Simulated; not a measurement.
# SiSe2 (model structure) sheet: optical absorption, part 3 of 3

Wanted: the polarisability per area and the absorbance of a SiSe2 (model structure) sheet. The cell was made here by substitution or stacking, whether or not such a phase is known.

DFT, PBE, plane-wave PAW, default files, scalar-relativistic, independent-particle optical response without local fields.

So far. Step 3 (Ground state and bands): There is a gap, 0.48 eV on the path, so no carriers' term is needed.

### Step 5. Static response with local fields

A static field by perturbation theory: the induced potential is included, and the Born charges come with it.

This step: DFT, PBE, plane-wave PAW, default files, scalar-relativistic, static field response by perturbation theory with local fields.

File input.yaml:

```yaml
crystal:
  lattice:
    - [3.5080771663, 2.8e-09, 0.0]
    - [-1.7540385856, 3.0380839431, 0.0]
    - [0.0, 0.0, 17.87]
  atoms:
    - { symbol: Se, position: [0.3333333333, 0.6666666667, 0.4196111116] }
    - { symbol: Se, position: [0.6666666667, 0.3333333333, 0.5803888884] }
    - { symbol: Si, position: [0.0, 0.0, 0.5] }
  periodic: [true, true, false]
kpoints:
  mp_grid: { grid: [9, 9, 1] }
scf:
  occupations: { method: fixed }
hamiltonian:
  xc: pbe
  pseudopotentials: { kind: paw }
dielectric: {}
```

Run with:

```bash
> dft run input.yaml --threads 4 --pin off --max-ram 8192MiB --backend cpu --events-out ev --progress --plain --runs-dir out
```

Numbers of over 12 decimals in the logs are rounded to 6 here.

Output:

```text
[...]
Warning: crystal.symmetry: narrowed to the stabiliser of the run's FFT grids — unitary ops 12 → 6. A dielectric: run reduces its k-points by its symmetry operations and, unless it solves one direction alone, fills in the field directions that it does not solve by them, which is exact only for operations that map its FFT grids onto themselves: under any other, a row that it fills in would bear another direction's share of the grids' error, or an atom's Born charges a like atom's. Excluded: 6 operations. The run can therefore solve more perturbations, solve them on more k-points, or both, and cost more. [rest of the remark cut]
[...]
Crystal: 3 atoms, lattice volume = 314.898 Å³
Basis set: ecut = 420 eV, 6141 PW (Γ), exchange–correlation on 48×48×400 points (8 copies of the dense FFT grid, shifted against one another)
Bands: 22, of which v1, the nominal top of the filled ones, is band 18 counted from 1 (17 counted from 0)
Symmetry: 12 space group operations
k-points: 25 of 81 (irreducible under 2 space group operations, time reversal used)
[...]
SCF iter   1: F=—  HF=-11574.963514 eV  |F-HF|=—  |Δ(HF+E_count)|=         —  Δρ=8.38e-4  dr2=4.16e-3  ethr=1.77e-3  ⟨swp⟩=7.3  Hψ=3041  notcnv=0  defer=47
[...]
SCF iter   8: F=-11574.962680 eV  HF=-11574.962680 eV  |F-HF|=3.20e-10  |Δ(HF+E_count)|=  3.27e-10  Δρ=8.57e-8  dr2=3.13e-11  ethr=1.00e-12  ⟨swp⟩=15.6  Hψ=3455  notcnv=0
SCF 1 converged in 8 iterations: F = -11574.962680 eV  dr2 = 3.13e-11
[...]
DFPT response loops at Γ: preconditioner auto → none (the input reference at scf.mixing.eps_inf says where Resta's filter doesn't serve); β = 0.50; Broyden in place of MSR1
── the response to a field inside a basis, on 12×12×1 k-points: an SCF that follows is theirs, and a resumed run solves both again ──
Bands: 19, of which v1, the nominal top of the filled ones, is band 18 counted from 1 (17 counted from 0)
k-points: 42 of 144 (irreducible under 2 space group operations, time reversal used)
[...]
Eigensolver: Dense (42 Hₖ)
SCF iter   1: F=—  HF=-11574.958862 eV  |F-HF|=—  |Δ(HF+E_count)|=         —  Δρ=5.54e-5  dr2=4.56e-6  ethr=1.00e-1
[...]
SCF iter   4: F=-11574.958865 eV  HF=-11574.958865 eV  |F-HF|=1.06e-8  |Δ(HF+E_count)|=   8.40e-8  Δρ=3.34e-6  dr2=4.43e-8  ethr=2.70e-9
SCF 1 converged in 4 iterations: F = -11574.958865 eV  dr2 = 4.43e-8
[...]
SCF converged after 8 iterations
Free energy (F): -11574.962680 eV
[...]
Internal energy: -11574.962680 eV  (E = F + TS)
E sigma→0 (E₀):  -11574.962680 eV
Fermi energy:    -5.665749 eV
[...]
--- Band table (eV; the first three rows and the last of 25) ---
  k-point 0: bands = [... 14 lower, -6.1713, -6.1713, -5.9788, -5.9788, -3.4258, -2.1666, -1.3281, -1.3281]
  k-point 1: bands = [... 14 lower, -7.0086, -6.8512, -6.6155, -5.6657, -2.7382, -1.7970 (-1.7970°), -1.0303, -0.9943]
  k-point 2: bands = [... 14 lower, -7.9376, -7.6274, -6.8311, -5.7616, -3.4705, -1.2648, -0.3384, -0.1226]
  k-point 24: bands = [... 14 lower, -9.6671, -8.4424, -7.4909, -6.3145, -3.2065, -1.1886, 0.4404, 0.6157]
  ° read free of the cell's end (the report's vacuum.weakly_bound_levels)
--- Dielectric response (ions clamped): 3 representative field directions + reference, inside a basis on a mesh of 144 k-points (Σ response iterations 15) ---
  ε∞ (high-frequency dielectric tensor):
        3.051008     0.000000     0.000000
        0.000000     3.051008    -0.000000
        0.000000    -0.000000     1.172397
  α∞ (the layer's polarisability for a field applied outside it; Å, Gaussian; ε∞ is over the cell's 29.546 Å):
        4.822354     0.000000     0.000000
        0.000000     4.822354    -0.000000
        0.000000    -0.000000     0.405342
  Born effective charges Z* (e; rows j = field, columns β = displacement):
    site 0:
        -2.18109   -0.00000    0.00000
        -0.00000   -2.18109    0.00000
         0.00000    0.00000   -0.12184
    site 1:
        -2.18109   -0.00000    0.00000
        -0.00000   -2.18109    0.00000
         0.00000    0.00000   -0.12184
    site 2:
         4.36218    0.00000   -0.00000
         0.00000    4.36218   -0.00000
        -0.00000   -0.00000    0.24369
  Z* charge neutrality: 7.747e-3 e pre-enforcement
  solved inside a basis spanned on kpoints, on 12×12×1 k-points, its susceptibility summed on 16×16×1: ε∞ is read to err by 1.3e-2, Z* by 4.4e-2 e (field_mesh: kpoints solves on kpoints); Z* is corrected for what the basis lacks
```

It took 39 s on 4 threads of Arm Neoverse V2, shared host; peak memory 1.2 GiB.

Read-outs, printed or worked out from the files:

```
static polarisability along x : 4.822 Å
```

Polarisability per area with local fields (Å):

```
4.82 0.00 0.00
0.00 4.82 0.00
0.00 0.00 0.41
```

Diagonal elements. Born, by row:

```
atom  Z*xx (e)  Z*yy (e)  Z*zz (e)
 Se1    -2.181    -2.181    -0.122
 Se2    -2.181    -2.181    -0.122
 Si3     4.362     4.362     0.244
```

The principal values of the polarisability per area with local fields are 0.41, 4.82 and 4.82 Å.

### Step 6. Results

| Property | Result |
| --- | --- |
| gap on the path | 0.480 eV |
| least direct gap on the path | 1.09 eV |
| static polarisability along x | 5.18 Å |
| onset (0.5 % absorbance, or the direct gap if higher) | 1.36 eV |
| strongest absorbance peak | 4.90 eV |
| peak absorbance | 30.1 % |
| static polarisability along x (static response with local fields) | 4.82 Å |

At this level (PBE, independent particles) the SiSe2 sheet has a static in-plane polarisability of 5.18 Å (4.82 Å with local fields) and absorbs 1.7 % of green light at normal incidence. The gap is indirect (0.48 eV), so absorption without phonons can begin only at the direct gap of 1.09 eV. In the base run the highest peak of the absorbance is 30.1 % of normally incident light, at 4.90 eV (E ∥ x, up to 20 eV). With local fields and the functional's kernel the static response is 4.82 against 5.18 for independent particles (-7 %). In the base spectrum excitons and phonon-assisted transitions are missing, and so are local fields; PBE gaps are as a rule too small, which pulls the onset down and the polarisability up. In the base run ε includes the program's bounded estimate of what the bands above those summed add. In the base run the cell is 17.9 Å high, and the in-plane polarisability is (ε − 1) times that height over 4π; a run in another cell uses its own height.

[Logs are printed without paths, hosts, clocks, repeated set-up lines and the standing remarks that a program may print on its own settings, such as how far it seeks lower states.]

[Hosts, paths, dates, database ids (printed as entryN), source tags and the programs' standing remarks are cut or masked in the printed files.]
